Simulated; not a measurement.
**The substitutional impurity Sc_Ga in GaN (F-43m) at charge −1**

Aim: the structure, spin and electronic states of Sc_Ga in GaN (F-43m) with charge −1. The model is a cell of 54 host atoms with 1 Ga taken out and 1 Sc put in.

Calculated with an electronic-structure code; plane-wave PAW DFT, r2SCAN; relaxation and single points of a defect supercell at fixed charge in a uniform background.

## (1) The starting structure

The cell holds 54 atoms: 26 Ga, 27 N and 1 Sc. Cell: a = 9.542 Å, b = 9.542 Å, c = 9.542 Å, α = 60.0°, β = 60.0°, γ = 60.0°. It derives from GaN (space group F-43m). Nearest the centre at fractional (0.333, 0.667, 0.667): Sc35 at 0.00 Å, N30 at 1.95 Å, N18 at 1.95 Å, N34 at 1.95 Å, N36 at 1.95 Å, Ga33 at 3.18 Å, Ga17 at 3.18 Å, Ga29 at 3.18 Å. The cell carries charge −1.

As a file:

```xyz
54
Lattice="0.0000 6.7473 6.7473 6.7473 0.0000 6.7473 6.7473 6.7473 0.0000" Properties=species:S:1:pos:R:3 pbc="T T T"
Ga    0.0000    0.0000    0.0000
N     1.1245    1.1245    1.1245
Ga    2.2491    2.2491    0.0000
N     3.3736    3.3736    1.1245
Ga    4.4982    4.4982    0.0000
N     5.6227    5.6227    1.1245
Ga    2.2491    0.0000    2.2491
N     3.3736    1.1245    3.3736
Ga    4.4982    2.2491    2.2491
N     5.6227    3.3736    3.3736
Ga    6.7473    4.4982    2.2491
N     7.8718    5.6227    3.3736
Ga    4.4982    0.0000    4.4982
N     5.6227    1.1245    5.6227
Ga    6.7473    2.2491    4.4982
N     7.8718    3.3736    5.6227
Ga    8.9964    4.4982    4.4982
N    10.1209    5.6227    5.6227
Ga    0.0000    2.2491    2.2491
N     1.1245    3.3736    3.3736
Ga    2.2491    4.4982    2.2491
N     3.3736    5.6227    3.3736
Ga    4.4982    6.7473    2.2491
N     5.6227    7.8718    3.3736
Ga    2.2491    2.2491    4.4982
N     3.3736    3.3736    5.6227
Ga    4.4982    4.4982    4.4982
N     5.6227    5.6227    5.6227
Ga    6.7473    6.7473    4.4982
N     7.8718    7.8718    5.6227
Ga    4.4982    2.2491    6.7473
N     5.6227    3.3736    7.8718
Ga    6.7473    4.4982    6.7473
N     7.8718    5.6227    7.8718
Sc    8.9964    6.7473    6.7473
N    10.1209    7.8718    7.8718
Ga    0.0000    4.4982    4.4982
N     1.1245    5.6227    5.6227
Ga    2.2491    6.7473    4.4982
N     3.3736    7.8718    5.6227
Ga    4.4982    8.9964    4.4982
N     5.6227   10.1209    5.6227
Ga    2.2491    4.4982    6.7473
N     3.3736    5.6227    7.8718
Ga    4.4982    6.7473    6.7473
N     5.6227    7.8718    7.8718
Ga    6.7473    8.9964    6.7473
N     7.8718   10.1209    7.8718
Ga    4.4982    4.4982    8.9964
N     5.6227    5.6227   10.1209
Ga    6.7473    6.7473    8.9964
N     7.8718    7.8718   10.1209
Ga    8.9964    8.9964    8.9964
N    10.1209   10.1209   10.1209
```

Known beforehand: the electronic dielectric constant, 6.00, and the static one, 10.56, computed on the host (DFPT, PBEsol, on the r2SCAN cell), and a cell off the functional's own equilibrium shifts the ionic part.

The cell's shortest repeat is 9.5 Å.

Spin is on, and the cell's moment is fixed at 1 μB.

## (2) Relaxing the atoms, r2SCAN

Each atom starts 0.05 Å or so off its site in a random direction: a symmetric start keeps its symmetry, and would miss off-centre moves and Jahn–Teller distortions. Forces are taken on a 2×2×2 shifted mesh. The cell holds 1 electron more than the neutral one, with a uniform background that keeps it neutral on the whole. The electron count is odd, so at least one spin is unpaired; this run locks the moment at 1 μB.

The input, qm1_M1.relax/input.yaml:

```yaml
crystal:
  lattice:
    - [0.0, 6.74729083, 6.74729083]
    - [6.74729083, 0.0, 6.74729083]
    - [6.74729083, 6.74729083, 0.0]
  atoms:
    - { symbol: Ga, position: [0.0, 0.0, 0.0] }
    - { symbol: "N", position: [0.08333333, 0.08333333, 0.08333333] }
    - { symbol: Ga, position: [0.0, 0.0, 0.33333333] }
    - { symbol: "N", position: [0.08333333, 0.08333333, 0.41666667] }
    - { symbol: Ga, position: [0.0, 0.0, 0.66666667] }
    - { symbol: "N", position: [0.08333333, 0.08333333, 0.75] }
    - { symbol: Ga, position: [0.0, 0.33333333, 0.0] }
    - { symbol: "N", position: [0.08333333, 0.41666667, 0.08333333] }
    - { symbol: Ga, position: [0.0, 0.33333333, 0.33333333] }
    - { symbol: "N", position: [0.08333333, 0.41666667, 0.41666667] }
    - { symbol: Ga, position: [0.0, 0.33333333, 0.66666667] }
    - { symbol: "N", position: [0.08333333, 0.41666667, 0.75] }
    - { symbol: Ga, position: [0.0, 0.66666667, 0.0] }
    - { symbol: "N", position: [0.08333333, 0.75, 0.08333333] }
    - { symbol: Ga, position: [0.0, 0.66666667, 0.33333333] }
    - { symbol: "N", position: [0.08333333, 0.75, 0.41666667] }
    - { symbol: Ga, position: [0.0, 0.66666667, 0.66666667] }
    - { symbol: "N", position: [0.08333333, 0.75, 0.75] }
    - { symbol: Ga, position: [0.33333333, 0.0, 0.0] }
    - { symbol: "N", position: [0.41666667, 0.08333333, 0.08333333] }
    - { symbol: Ga, position: [0.33333333, 0.0, 0.33333333] }
    - { symbol: "N", position: [0.41666667, 0.08333333, 0.41666667] }
    - { symbol: Ga, position: [0.33333333, 0.0, 0.66666667] }
    - { symbol: "N", position: [0.41666667, 0.08333333, 0.75] }
    - { symbol: Ga, position: [0.33333333, 0.33333333, 0.0] }
    - { symbol: "N", position: [0.41666667, 0.41666667, 0.08333333] }
    - { symbol: Ga, position: [0.33333333, 0.33333333, 0.33333333] }
    - { symbol: "N", position: [0.41666667, 0.41666667, 0.41666667] }
    - { symbol: Ga, position: [0.33333333, 0.33333333, 0.66666667] }
    - { symbol: "N", position: [0.41666667, 0.41666667, 0.75] }
    - { symbol: Ga, position: [0.33333333, 0.66666667, 0.0] }
    - { symbol: "N", position: [0.41666667, 0.75, 0.08333333] }
    - { symbol: Ga, position: [0.33333333, 0.66666667, 0.33333333] }
    - { symbol: "N", position: [0.41666667, 0.75, 0.41666667] }
    - { symbol: Sc, position: [0.33333333, 0.66666667, 0.66666667], spin: 1.0 }
    - { symbol: "N", position: [0.41666667, 0.75, 0.75] }
    - { symbol: Ga, position: [0.66666667, 0.0, 0.0] }
    - { symbol: "N", position: [0.75, 0.08333333, 0.08333333] }
    - { symbol: Ga, position: [0.66666667, 0.0, 0.33333333] }
    - { symbol: "N", position: [0.75, 0.08333333, 0.41666667] }
    - { symbol: Ga, position: [0.66666667, 0.0, 0.66666667] }
    - { symbol: "N", position: [0.75, 0.08333333, 0.75] }
    - { symbol: Ga, position: [0.66666667, 0.33333333, 0.0] }
    - { symbol: "N", position: [0.75, 0.41666667, 0.08333333] }
    - { symbol: Ga, position: [0.66666667, 0.33333333, 0.33333333] }
    - { symbol: "N", position: [0.75, 0.41666667, 0.41666667] }
    - { symbol: Ga, position: [0.66666667, 0.33333333, 0.66666667] }
    - { symbol: "N", position: [0.75, 0.41666667, 0.75] }
    - { symbol: Ga, position: [0.66666667, 0.66666667, 0.0] }
    - { symbol: "N", position: [0.75, 0.75, 0.08333333] }
    - { symbol: Ga, position: [0.66666667, 0.66666667, 0.33333333] }
    - { symbol: "N", position: [0.75, 0.75, 0.41666667] }
    - { symbol: Ga, position: [0.66666667, 0.66666667, 0.66666667] }
    - { symbol: "N", position: [0.75, 0.75, 0.75] }
  host:
    repeats: [3, 3, 3]
    atoms:
      - { symbol: Ga, position: [0.0, 0.0, 0.0] }
      - { symbol: "N", position: [0.25, 0.25, 0.25] }
total_charge: -1
basis:
  ecutwfc: 500
  xc_grid: 2
hamiltonian:
  xc: r2scan
  pseudopotentials: { kind: paw, paw: { folder: soft_1 } }
kpoints:
  mp_grid: { grid: [2, 2, 2], shift: [0.5, 0.5, 0.5] }
magnetization:
  spin_polarized: true
  initial_magnetization: 1
  spin_locking: { lock_magnetization: hard }
scf:
  occupations: { method: fixed }
  max_iter: 100
output:
  forces: true
  charged_corrections:
    epsilon: 6.0
    static_epsilon: 10.56
    defect_position: [0.333333, 0.666667, 0.666667]
relax:
  f_tol: 0.02
  max_steps: 80
  random_displacement: { amplitude: 0.05, seed: 7944 }
checkpoint:
  write: "../qm1_M1.relax.run"
  compress: false
  write_wavefunctions: true
  write_every: 100000
```

On the command line:

```sh
dft run input.yaml --threads 4 --pin off --max-ram 7536MiB --backend cpu --events-out ev --progress --plain --runs-dir out
```

Numbers of over 12 decimals in the logs are rounded to 6 here.

What it wrote:

```text
[... repeated set-up lines and file paths are left out, and long positions are rounded to six places ...]
Warning: This run holds its total moment fixed (magnetization.spin_locking.lock_magnetization: hard) and mixes its density by anderson or broyden (scf.mixing.algorithm, typed or taken by auto). [...]
Engine: dft, aarch64-unknown-linux-gnu
Pseudopotentials: kind: paw
Pseudopotential: Ga, paw, valence charge 13, recommended cutoff 500 eV (meta_gga), soft_1/Ga.paw
Pseudopotential: N, paw, valence charge 5, recommended cutoff 500 eV (meta_gga), soft_1/N.paw
Pseudopotential: Sc, paw, valence charge 11, recommended cutoff 500 eV (meta_gga), soft_1/Sc.paw
Functional definition: r2SCAN
  parameter k0 = 0.174
  parameter k1 = 0.065
  parameter a1 = 4.9479
  exchange = r2scan_x(k0 = k0, k1 = k1, a1 = a1)
  correlation = r2scan_c
Crystal: 54 atoms, lattice volume = 614.353 Å³
Basis set: ecut = 500 eV, 15593 PW (Γ), exchange–correlation on 144×144×144 points (8 copies of the dense FFT grid, shifted against one another)
Bands: 297, of which v1, the nominal top of the filled ones, is band 243 counted from 1 (242 counted from 0)
Symmetry: 1 space group operations
k-points: 4 of 8 (time reversal used)
Non-local potential: Ga, projectors of the file, l = 0: 2, l = 1: 2, l = 2: 3, l = 3: 1
Non-local potential: N, projectors of the file, l = 0: 2, l = 1: 2, l = 2: 1
Non-local potential: Sc, projectors of the file, l = 0: 3, l = 1: 2, l = 2: 3, l = 3: 1
PAW form: soft (Blöchl's): semilocal exchange-correlation on the pseudo side does not see the compensation charge
PAW frozen core: Ga, regenerated for the run's functional (the file was generated under x = pbe(κ = 0.804, μ = 0.219515), c = pbe(β = 0.066725))
PAW frozen core: N, regenerated for the run's functional (the file was generated under x = pbe(κ = 0.804, μ = 0.219515), c = pbe(β = 0.066725))
PAW frozen core: Sc, regenerated for the run's functional (the file was generated under x = pbe(κ = 0.804, μ = 0.219515), c = pbe(β = 0.066725))
PAW one-centre angular grid: Ga, 590 points (default); XC on 160 Gauss nodes
PAW one-centre angular grid: N, 302 points (default); XC on 160 Gauss nodes
PAW one-centre angular grid: Sc, 590 points (default); XC on 224 Gauss nodes
Initial density: superposition of atomic densities (chi_scale 0.1, normalization cell, long waves kept (reshape's long-wave potential 0.09 eV rms))
Starting moments: Σ|m| = 1 μB on 1 of 54 sites
Initial wavefunctions: pseudopotential atomic-orbital guess
Functional: x = r2scan, c = r2scan; τ floored in thin density (d = 2e-4 eV/Å³)
SCF iter   1: F=—  HF=-111112.226400 eV  |F-HF|=—  |Δ(HF+E_count)|=         —  Δρ=5.65e-2 (↑5.50e-2 ↓5.65e-2)  dr2=7.49e1  dr2_τ=2.03e0  dr2_m=1.26e-1  M=1.000 μB ∫|m|=1.098 μB  β_m=1.20  ethr=3.10e-3  ⟨swp⟩=4.6  Hψ=8133  notcnv=0  defer=405
preconditioner: auto → Resta (q_TF=auto, 2.623 Å⁻¹)  ε∞=4.6  [insulator: Δε(μ)=0.067 eV  Ē_g=17.247 eV  n_scr=168 (ndim 8)  ℏωp=32.9 eV  f_vac=0.000  ε∞_Penn≈4.6]
spin=Collinear: Resta preconditioning applied to the charge; magnetization (m = ρ↑ − ρ↓) channel mixes plain (no charge-response kernel on spin).
SCF iter   2: F=—  HF=-111100.696677 eV  |F-HF|=—  |Δ(HF+E_count)|=    1.15e1  Δρ=3.59e-2 (↑3.59e-2 ↓3.56e-2)  dr2=2.46e1  dr2_τ=1.09e-1  dr2_m=1.73e-1  M=1.000 μB ∫|m|=1.126 μB  β_m=1.20  ethr=3.10e-3  ⟨swp⟩=2.5  Hψ=4558  notcnv=0  defer=406  κ⁻¹=1.0e0(r=1)
SCF iter   3: F=—  HF=-111098.817925 eV  |F-HF|=—  |Δ(HF+E_count)|=    1.88e0  Δρ=1.87e-2 (↑1.87e-2 ↓1.82e-2)  dr2=4.53e0  dr2_τ=3.74e-2  dr2_m=1.60e-1  M=1.000 μB ∫|m|=1.168 μB  β_m=1.20  ethr=3.10e-3  ⟨swp⟩=3.1  Hψ=6282  notcnv=0  defer=398  κ⁻¹=1.5e-1(r=2)
SCF iter   4: F=—  HF=-111099.341584 eV  |F-HF|=—  |Δ(HF+E_count)|=   5.24e-1  Δρ=1.11e-2 (↑1.11e-2 ↓1.08e-2)  dr2=1.55e0  dr2_τ=1.50e-2  dr2_m=4.70e-3  M=1.000 μB ∫|m|=1.096 μB  β_m=1.20  ethr=9.35e-4  ⟨swp⟩=2.4  Hψ=3191  notcnv=0  defer=418  κ⁻¹=2.1e-2(r=3)
SCF iter   5: F=—  HF=-111099.359567 eV  |F-HF|=—  |Δ(HF+E_count)|=   1.80e-2  Δρ=4.84e-3 (↑4.60e-3 ↓4.84e-3)  dr2=3.44e-1  dr2_τ=3.83e-3  dr2_m=1.91e-3  M=1.000 μB ∫|m|=1.068 μB  β_m=1.20  ethr=3.19e-4  ⟨swp⟩=2.5  Hψ=2215  notcnv=0  defer=418  κ⁻¹=8.7e-3(r=4)
SCF iter   6: F=—  HF=-111099.371268 eV  |F-HF|=—  |Δ(HF+E_count)|=   1.17e-2  Δρ=1.75e-3 (↑1.75e-3 ↓1.70e-3)  dr2=4.48e-2  dr2_τ=3.43e-4  dr2_m=5.70e-4  M=1.000 μB ∫|m|=1.071 μB  β_m=1.20  ethr=7.10e-5  ⟨swp⟩=2.6  Hψ=3026  notcnv=0  defer=420  κ⁻¹=4.2e-4(r=5)
SCF iter   7: F=—  HF=-111099.391598 eV  |F-HF|=—  |Δ(HF+E_count)|=   2.03e-2  Δρ=1.10e-3 (↑1.10e-3 ↓1.07e-3)  dr2=1.39e-2  dr2_τ=9.32e-5  dr2_m=1.96e-5  M=1.000 μB ∫|m|=1.078 μB  β_m=1.20  ethr=9.23e-6  ⟨swp⟩=2.6  Hψ=4096  notcnv=0  defer=420  κ⁻¹=1.3e-4(r=6)
SCF iter   8: F=—  HF=-111099.401652 eV  |F-HF|=—  |Δ(HF+E_count)|=   1.01e-2  Δρ=4.22e-4 (↑4.22e-4 ↓3.98e-4)  dr2=2.48e-3  dr2_τ=1.44e-5  dr2_m=4.98e-5  M=1.000 μB ∫|m|=1.079 μB  β_m=1.20  ethr=2.86e-6  ⟨swp⟩=2.6  Hψ=3847  notcnv=0  defer=420  κ⁻¹=1.8e-5(r=7)
SCF iter   9: F=—  HF=-111099.401789 eV  |F-HF|=—  |Δ(HF+E_count)|=   1.37e-4  Δρ=1.52e-4 (↑1.52e-4 ↓1.35e-4)  dr2=3.86e-4  dr2_τ=1.89e-6  dr2_m=8.34e-6  M=1.000 μB ∫|m|=1.076 μB  β_m=1.20  ethr=5.11e-7  ⟨swp⟩=2.0  Hψ=4283  notcnv=0  defer=420  κ⁻¹=5.6e-6(r=8)
[...]
relax step   6: F+E_penalty+E_count = -111101.12964431 eV  Δ(F+E_penalty+E_count) = -2.985e-4 eV  max|allowed force component| = 6.235e-3 eV/Å  Δτ_max = 0.0060 Å  (6 SCF iters, dr2 threshold 1.34e-6 eV, accepted)
[...]
relax step   7: F+E_penalty+E_count = -111101.12964450 eV  Δ(F+E_penalty+E_count) = -1.887e-7 eV  max|allowed force component| = 6.333e-3 eV/Å  Δτ_max = 0.0000 Å  (3 SCF iters, accepted)
NSCF: frozen V_eff on 4 k-points
the band table was solved once a step of the walk had ended and its energy, with any forces and stress, was formed, with the checks that follow a solve (9444 applications of the Hamiltonian). They found nothing against the state; [...]
iter 1 solved again at ethr=6.38e-12 eV; its pass at ethr=3.10e-3 eV (dr2=3.09e-8 eV) is discarded
SCF iter   1: F=—  HF=-111101.129644 eV  |F-HF|=—  |Δ(HF+E_count)|=         —  Δρ=1.25e-6 (↑1.25e-6 ↓1.19e-6)  dr2=3.09e-8  dr2_τ=3.93e-10  dr2_m=1.95e-10  M=1.000 μB ∫|m|=1.076 μB  β_m=1.20  ethr=6.38e-12  ⟨swp⟩=1.0  Hψ=6608  notcnv=0
SCF iter   2: F=-111101.129645 eV  HF=-111101.129644 eV  |F-HF|=9.58e-9  |Δ(HF+E_count)|=   7.47e-9  Δρ=8.88e-7 (↑8.88e-7 ↓8.86e-7)  dr2=1.64e-8  dr2_τ=1.07e-10  dr2_m=7.27e-12  M=1.000 μB ∫|m|=1.076 μB  ethr=6.37e-12  ⟨swp⟩=2.0  Hψ=4348  notcnv=0
SCF 8 converged in 2 iterations: F = -111101.129645 eV  dr2 = 1.64e-8
NSCF: frozen V_eff on 4 k-points
the band table was solved once a step of the walk had ended and its energy, with any forces and stress, was formed, with the checks that follow a solve (7153 applications of the Hamiltonian). They found nothing against the state; [...]
SCF converged after 2 iterations
Stability not checked: this state was not tested for a lower state beside it, because the mixer in use, unlike msr1, does not test its closes by its own steps (another_mixer; see scf.mixing.algorithm and scf.lower_state_search)
Magnetization: 1.0000 μB (243.0000 up, 242.0000 down)
Absolute magnetization: 1.0331 μB (∫|ρ↑−ρ↓|, with the PAW one-centre terms)
Spin contamination: 0.0002 ħ² per cell (⟨S²⟩ above its minimum at these occupations)
Per-site moments (μB) at R_I (Å): [(0.00277499, 0.803259), (0.018192, 0.803493), (0.00274227, 0.803411), [... 51 left out ...]
Free energy (F): -111101.129645 eV
Harris-Foulkes:  -111101.129644 eV  (|F-HF|=9.58e-9)
Internal energy: -111101.129645 eV  (E = F + TS)
E sigma→0 (E₀):  -111101.129645 eV
Fermi energy:    12.890900 (↑ 13.354545, ↓ 9.427951) eV
--- Per-component energies (eV) ---
  E_band       = -490.449969
  E_kinetic    = 6621.531145
  E_local      = -37714.939723  (includes V_loc(G=0)·N_el)
  E_nonlocal   = -1203.065628
  E_hartree    = 23702.665849
  E_xc         = -3170.747585
  E_vxc        = -3864.687183  (∫ρ·V_xc dr)
  E_paw        = -56801.895460  (= ΣΔE_a)
  E_vpaw       = -11947.294629  (= ΣTr[D̂ρ^β])
  E_aug_tail   = 0.000480  (compensation charges beyond the density's cutoff)
  E_vtau       = 212.673791  (kinetic-family band-sum trace: ∫τ·v_τ [+ j·A + Jᵃ·Aᵃ] dr)
  E_ewald      = -42516.662283
  E_core_change = -18.016440  (= ΣΔE_core)
  E_smearing   = -0.000000  (= −TS)
  E_closure    = 0.000000  (closes the sum)
  E_deformation_potential = -18.264891  (in the stress; not in F)
  Σ components = -111101.129645   (vs F -111101.129645, Δ=0.00e0)
--- Forces (eV/Å), atoms counted from 1 ---
  atom   1  Ga    -0.00225201     0.00066601     0.00069807
  atom   2  N     -0.00025384    -0.00015672    -0.00019343
  [... 14 atoms left out ...]
  atom  17  Ga     0.00311015    -0.00246756    -0.00276664
  atom  18  N     -0.00125797     0.00033774    -0.00053421
  [... 6 atoms left out ...]
  atom  25  Ga     0.00231924    -0.00004378     0.00123652
  [... 3 atoms left out ...]
  atom  29  Ga    -0.00270450     0.00308476    -0.00330567
  atom  30  N     -0.00037006    -0.00143954    -0.00113312
  [... 2 atoms left out ...]
  atom  33  Ga    -0.00344002    -0.00361446     0.00341383
  atom  34  N     -0.00059502    -0.00031802    -0.00084098
  atom  35  Sc     0.00459935     0.00546407     0.00529974
  atom  36  N      0.00085637     0.00022782     0.00072029
  [... 10 atoms left out ...]
  atom  47  Ga     0.00035754     0.00077183     0.00132671
  [... 7 atoms left out ...]
  max |Σ_I F_I| component: 2.94e-3 eV/Å
--- Charged-cell corrections in eV (Makov–Payne, q = -1.000 e, ε = 10.560) ---
  F (periodic)     = -111101.129645  (uncorrected; the corrections below are reported, never added to it)
  E_corr1          = +0.231646  (monopole, q²α_M/2εL)
  F Makov-Payne    = -111100.897999  (F + E_corr1; no measured alignment; for a localised charge, not one spread in a band: unchecked)
  no potential alignment in this run, which stands beside a crystal: run the host's input off dft write-host-input, and read the two finished runs by dft place-levels (neither reads a slab, a wire or a sheet, whose cell leaves a vacuum)
--- Band table (eV; the first three rows and the last of 8) ---
  k-point 0 ↑: bands = ["-39.6017", "-17.4520", "-17.4502", "-17.4501", [... 289 left out ...] "18.7205", "18.7800", "19.0226", "19.0230"]
  k-point 1 ↑: bands = ["-39.6017", "-17.4520", "-17.4502", "-17.4501", [... 289 left out ...] "18.5273", "18.5509", "18.9202", "18.9465"]
  [... further k-points left out ...]
--- Relaxed structure (7 steps of the walk, 7 accepted, 0 SCFs on fresh bases) ---
  F+E_penalty+E_count = -111101.12964450 eV   max|allowed force component| = 6.333e-3 eV/Å
  atoms:
    - { symbol: Ga, position: [-0.000110, 0.000290, -3.279213315888597e-5] }
    - { symbol: N, position: [0.083205, 0.083641, 0.083314] }
    [... 14 atoms left out ...]
    - { symbol: Ga, position: [-0.002749, 0.667369, 0.667039] }
    - { symbol: N, position: [0.070682, 0.754535, 0.754192] }
    [... 6 atoms left out ...]
    - { symbol: Ga, position: [0.333376, 0.331233, 0.001958] }
    [... 3 atoms left out ...]
    - { symbol: Ga, position: [0.333484, 0.331149, 0.667035] }
    - { symbol: N, position: [0.420638, 0.404604, 0.754181] }
    [... 2 atoms left out ...]
    - { symbol: Ga, position: [0.333472, 0.667360, 0.330837] }
    - { symbol: N, position: [0.420618, 0.754519, 0.404284] }
    - { symbol: Sc, position: [0.333017, 0.666943, 0.666621] }
    - { symbol: N, position: [0.420490, 0.754363, 0.754039] }
    [... 10 atoms left out ...]
    - { symbol: Ga, position: [0.668408, 0.331246, 0.666924] }
    [... 7 atoms left out ...]
```

Elapsed: 12 min, on 4 threads of Arm Neoverse V2, shared host; peak memory 6.1 GiB; 47 min of CPU time.

The steps of the relaxation:

| step | energy less that of the first step (eV) | largest force component (eV/Å) |
| --- | --- | --- |
| 1 | 0.0000 | 2.4580 |
| 2 | -1.3560 | 0.9916 |
| 3 | -1.7274 | 0.0312 |
| 4 | -1.7274 | 0.0313 |
| 5 | -1.7274 | 0.0366 |
| 6 | -1.7277 | 0.0062 |
| 7 | -1.7277 | 0.0063 |

The atoms that moved most (Å, from the sites as typed, ahead of the random displacement, the mean shift of all atoms taken out):

| atom | dx | dy | dz | length |
| --- | --- | --- | --- | --- |
| N18 | 0.056 | -0.056 | -0.056 | 0.097 |
| N30 | -0.056 | 0.056 | -0.056 | 0.097 |
| N34 | -0.056 | -0.056 | 0.056 | 0.097 |
| N36 | 0.054 | 0.054 | 0.054 | 0.094 |
| Ga17 | 0.005 | -0.015 | -0.015 | 0.021 |
| Ga29 | -0.015 | 0.005 | -0.015 | 0.021 |
| Ga13 | 0.015 | -0.003 | -0.015 | 0.021 |
| Ga5 | 0.015 | -0.015 | -0.003 | 0.021 |

The largest force component ends at 0.0063 eV/Å, within the tolerance of 0.02 eV/Å. The energy fell by 1.73 eV, counted from the randomly displaced start.

Neighbours of Sc35 at the end:

| atom | distance (Å) |
| --- | --- |
| N36 | 2.044 |
| N18 | 2.044 |
| N34 | 2.044 |
| N30 | 2.044 |
| Ga17 | 3.200 |
| Ga33 | 3.200 |
| Ga29 | 3.200 |
| Ga13 | 3.202 |
| Ga31 | 3.202 |
| Ga5 | 3.202 |
| Ga25 | 3.202 |
| Ga23 | 3.202 |
| Ga21 | 3.202 |
| Ga51 | 3.202 |
| Ga53 | 3.202 |
| Ga47 | 3.202 |

[end of part 1 of 2]

[Logs are printed without paths, hosts, clocks, repeated set-up lines and the standing remarks that a program may print on its own settings, such as how far it seeks lower states.]

[Hosts, paths, dates, database ids (printed as entryN), source tags and the programs' standing remarks are cut or masked in the printed files.]

[A defect's name tells the site on which it was built; relaxed atoms can leave that site.]

[For some hosts the program warned that the k-mesh of the response run may be too coarse for force constants and the static dielectric constant; such warnings are not shown here.]
